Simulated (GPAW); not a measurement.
# Dielectric function and optical constants of TaAs, part 2 of 2

Aim: the dielectric function of TaAs, and the optical constants that follow from it.

GPAW 26.7.0; DFT, PBE, plane-wave PAW (GPAW data sets), scalar-relativistic, RPA, optical limit.

So far. Step 3 (Ground state): There are states at the Fermi level within the smearing, so the occupations stay smeared and the carriers get a Drude term.

## 5. Spectrum

With the density converged, the vertical transitions are summed over the zone.

This step: DFT, PBE, plane-wave PAW (GPAW data sets), scalar-relativistic, RPA, optical limit (GPAW 26.7.0).

Input file df.py:

```python
from gpaw.response.df import DielectricFunction

df = DielectricFunction('full.gpw', frequencies={'type': 'nonlinear', 'domega0': 0.03, 'omega2': 8},
                        ecut=50,
                        eta=0.15,
                        nbands=49,
                        rate=0.05,
                        txt='df.txt')
for direction in ['x', 'z']:
    df.get_dielectric_function(xc='RPA', direction=direction, filename=f'df_{direction}.csv')
```

The run is started by

```sh
$ OMP_NUM_THREADS=1 python df.py
```

Numbers of over 12 decimals in the logs are rounded to 6 here.

The program printed:

```text
Using integrator: PointIntegrator
NonLinearFrequencyDescriptor(from 0.000 to 94.979 eV, 536 points)
Nonperiodic BCs:  [False False False]
Using integrator: PointIntegrator
NonLinearFrequencyDescriptor(from 0.000 to 94.979 eV, 536 points)
Nonperiodic BCs:  [False False False]
Using integrator: PointIntegrator

Calculating chi0 body with:
    Ground state adapter containing:
    Number of spins: 1
    Number of kpoints: 1728
    Number of irreducible kpoints: 280
    Number of completely occupied states: 17
    Number of partially occupied states: 20

    Linear response parametrization:
    q_c: [0.0, 0.0, 0.0]
    Number of frequency points: 536
    Planewave cutoff: 50.0
    Number of bands: 49
    Number of planewaves: 51
    Broadening (eta): 0.15

Integrating chi0 body.

Symmetries of q_c:
    Direct symmetries (Uq -> q): 4
    Indirect symmetries (TUq -> q): 4
In total 8 allowed symmetries.

280 groups of equivalent kpoints. 83.796296% reduction.

Integral kind: spectral function

Calculating chi0 optical extensions with:
    Ground state adapter containing:
    Number of spins: 1
    Number of kpoints: 1728
    Number of irreducible kpoints: 280
    Number of completely occupied states: 17
    Number of partially occupied states: 20

    Linear response parametrization:
    Number of frequency points: 536
    Planewave cutoff: 50.0
    Number of bands: 49
    Number of planewaves: 51
    Broadening (eta): 0.15
Integrating chi0 head and wings.

Symmetries of q_c:
    Direct symmetries (Uq -> q): 4
    Indirect symmetries (TUq -> q): 4
In total 8 allowed symmetries.

280 groups of equivalent kpoints. 83.796296% reduction.

Integral kind: spectral function wings

Calculating drude chi0 with:
    Number of frequency points:536
    Plasma frequency decay rate: 0.05 eV

    Ground state adapter containing:
    Number of spins: 1
    Number of kpoints: 1728
    Number of irreducible kpoints: 280
    Number of completely occupied states: 17
    Number of partially occupied states: 20

Symmetries of q_c:
    Direct symmetries (Uq -> q): 4
    Indirect symmetries (TUq -> q): 4
In total 8 allowed symmetries.

280 groups of equivalent kpoints. 83.796296% reduction.

Integral kind: intraband
Plasma frequency:
[[1.23-0.j 0.  -0.j 0.  +0.j]
 [0.  -0.j 1.23-0.j 0.  +0.j]
 [0.  +0.j 0.  +0.j 1.55+0.j]]
```

Wall time 5.7 min (1 thread of Intel Xeon at 2.70GHz, shared host); peak memory 0.39 GiB.

The Im ε has structure finer than the step of the table below, so its rows give means over 0.5 eV, whole bins alone (the curve runs from 0.305 to 14.0 eV). Peaks (eV: height): E ∥ x 4.79: 14.3; E ∥ z 2.10: 18.2, 4.47: 15.3.

Sum at mesh points, not converged in k. Table of Im ε by photon energy; means over each step:

```csv
photon energy (eV),E ∥ x,E ∥ z
1.0,27.9,13.0
1.5,19.4,14.7
2.0,16.1,16.8
2.5,14.9,16.1
3.0,12.8,14.3
3.5,13.3,13.8
4.0,12.6,12.7
4.5,13.8,14.6
5.0,13.5,13.3
5.5,13.7,12.1
6.0,13.1,13.0
6.5,12.8,11.4
7.0,11.3,9.62
7.5,10.2,9.61
8.0,8.13,7.58
8.5,6.80,6.67
9.0,5.40,5.49
9.5,4.43,4.04
10.0,4.01,3.45
10.5,3.13,3.13
11.0,2.61,2.90
11.5,2.01,2.51
12.0,1.69,2.22
12.5,1.63,2.03
13.0,1.42,1.80
13.5,1.24,1.52
```

Values under 1 per cm are given as 1; sum at mesh points, not converged in k. The absorption coefficient by photon energy:

```csv
photon energy (eV),E ∥ x (1/cm),E ∥ z (1/cm)
0.492,2.7e5,24244
1.010,3.3e5,1.4e5
1.486,4.0e5,2.5e5
1.985,4.6e5,3.9e5
2.508,5.6e5,5.5e5
3.018,6.0e5,6.3e5
3.510,7.6e5,7.5e5
3.980,8.0e5,7.9e5
4.516,1.0e6,1.1e6
4.981,1.2e6,1.2e6
5.515,1.3e6,1.2e6
6.021,1.5e6,1.5e6
6.494,1.7e6,1.7e6
6.985,1.9e6,1.7e6
7.496,2.1e6,2.0e6
8.026,2.2e6,2.0e6
8.516,2.2e6,2.1e6
9.023,2.2e6,2.2e6
9.483,2.2e6,2.1e6
10.026,2.2e6,2.0e6
10.519,2.2e6,2.0e6
11.029,2.2e6,2.0e6
11.479,2.1e6,2.0e6
12.023,2.0e6,2.0e6
12.504,1.9e6,1.9e6
13.000,2.0e6,2.0e6
13.512,1.9e6,2.0e6
```

Sum at mesh points, not converged in k. Loss function −Im 1/ε at q → 0 against energy loss; read off at these points:

```csv
energy loss (eV),E ∥ x,E ∥ z
0.5,0.0182,0.0118
1.0,0.0333,0.0186
1.5,0.0442,0.0284
2.0,0.0493,0.0308
2.5,0.0543,0.0467
3.0,0.0601,0.0523
3.5,0.0605,0.0595
4.0,0.0638,0.0633
4.5,0.0632,0.0598
5.0,0.0714,0.0710
5.5,0.0699,0.0818
6.0,0.0778,0.0769
6.5,0.0769,0.0856
7.0,0.0845,0.103
7.5,0.0811,0.0909
8.0,0.0909,0.104
8.5,0.100,0.115
9.0,0.107,0.113
9.5,0.122,0.134
10.0,0.130,0.166
10.5,0.133,0.182
11.0,0.144,0.192
11.5,0.160,0.213
12.0,0.184,0.221
12.5,0.238,0.259
13.0,0.229,0.251
13.5,0.290,0.272
```

Sum at mesh points, not converged in k. The Im ε, E ∥ x by photon energy; read off at these points:

```csv
photon energy (eV),without local fields,with local fields
0.50,54.9,54.7
1.00,28.6,28.1
1.50,20.2,20.1
2.00,16.5,16.4
2.50,15.3,15.2
3.00,12.9,12.9
3.50,13.9,13.8
4.00,12.6,12.7
4.50,13.6,13.9
5.00,13.1,13.3
5.50,13.8,13.8
5.61,14.2,14.1
6.00,13.0,12.8
6.50,13.1,13.0
7.00,11.1,11.2
7.50,10.3,10.5
8.00,8.27,8.21
8.50,6.84,6.84
9.00,5.34,5.31
9.50,4.40,4.31
10.00,4.14,4.09
10.50,3.13,3.08
11.00,2.75,2.63
11.50,2.12,1.99
12.00,1.84,1.67
12.50,1.87,1.65
13.00,1.52,1.40
13.50,1.40,1.25
```

The reflectivity at normal incidence has structure finer than the step of the table below, so its rows give means over 0.5 eV, whole bins alone (the curve runs from 0.305 to 14.0 eV). Peaks (eV: height): E ∥ x 11.33: 61.8, 13.08: 57.7; E ∥ z 0.98: 47.6, 4.56: 45.1, 6.44: 49.9, 9.28: 56.3.

Sum at mesh points, not converged in k. Reflectivity at normal incidence against photon energy; means over each step:

```csv
photon energy (eV),E ∥ x (%),E ∥ z (%)
1.0,55.3,47.1
1.5,48.6,45.4
2.0,45.0,46.4
2.5,43.7,44.7
3.0,40.8,42.6
3.5,41.6,42.1
4.0,40.5,40.7
4.5,42.8,44.2
5.0,43.7,44.1
5.5,44.6,42.6
6.0,46.3,45.9
6.5,48.2,48.5
7.0,50.0,46.2
7.5,53.0,49.5
8.0,54.6,51.4
8.5,55.1,50.8
9.0,56.9,54.9
9.5,56.3,55.2
10.0,56.3,52.2
10.5,58.9,50.4
11.0,59.6,50.0
11.5,60.8,50.0
12.0,59.5,50.5
12.5,55.0,48.7
13.0,56.8,51.1
13.5,54.3,52.5
```

Optical constants at common wavelengths, from n + ik = √ε:

```csv
wavelength (nm),n x,k x,R (%) x,1/α x,n z,k z,R (%) z,1/α z
1550,4.61,3.510,57.9,35 nm,5.18,0.950,47.0,130 nm
800,3.67,2.620,48.8,24 nm,4.43,1.657,45.0,38 nm
532,3.54,2.158,43.9,20 nm,4.00,2.156,46.0,20 nm
405,3.27,1.962,40.8,16 nm,3.46,2.042,42.5,16 nm
365,3.35,2.046,42.0,14 nm,3.41,2.110,42.9,14 nm
308,3.18,2.001,40.8,12 nm,3.20,1.965,40.5,12 nm
248,2.89,2.309,43.5,8.5 nm,2.86,2.380,44.4,8.3 nm
```

In reflection the computed colour is light grey: x = 0.319, y = 0.336, luminous reflectivity 45 %.

## 6. What came out

At this level (PBE, RPA) TaAs is a metal. The mesh is too coarse to trust the carriers' weight, the reflectivity or the colour to better than tens of per cent. In reflection the computed colour is light grey: x = 0.319, y = 0.336, luminous reflectivity 45 %. The carriers' damping of 0.05 eV is typed, not computed; it shapes the response at the lowest energies. Spin-orbit coupling is left out although heavy atoms are present. The atoms keep their fractional positions in the strained cell; they aren't relaxed. In this version of GPAW the matrix elements of the optical limit are incomplete, which can lower ε − 1 by up to a tenth where first-row anions or d states rule, and shift it by more in d metals. GPAW's carrier term has the form −ωp²/(ω + i·rate)², which damps like twice the rate and fails at low energy, so the curves leave the lowest energies out. The sum runs over mesh points 0.22 Å⁻¹ apart with no interpolation, so peaks are partly noise of the mesh, and the Drude plasma energy, a sum over the Fermi surface, isn't converged. Besides steps told in other documents, this task had 4 steps that ran out of time; those not told in a step above aren't shown.

[Machine, clock and banner lines and Python warnings are left out of the logs.]

[Logs are printed without paths, hosts, clocks, repeated set-up lines and the standing remarks that a program may print on its own settings, such as how far it seeks lower states.]

[Hosts, paths, dates, database ids (printed as entryN), source tags and the programs' standing remarks are cut or masked in the printed files.]
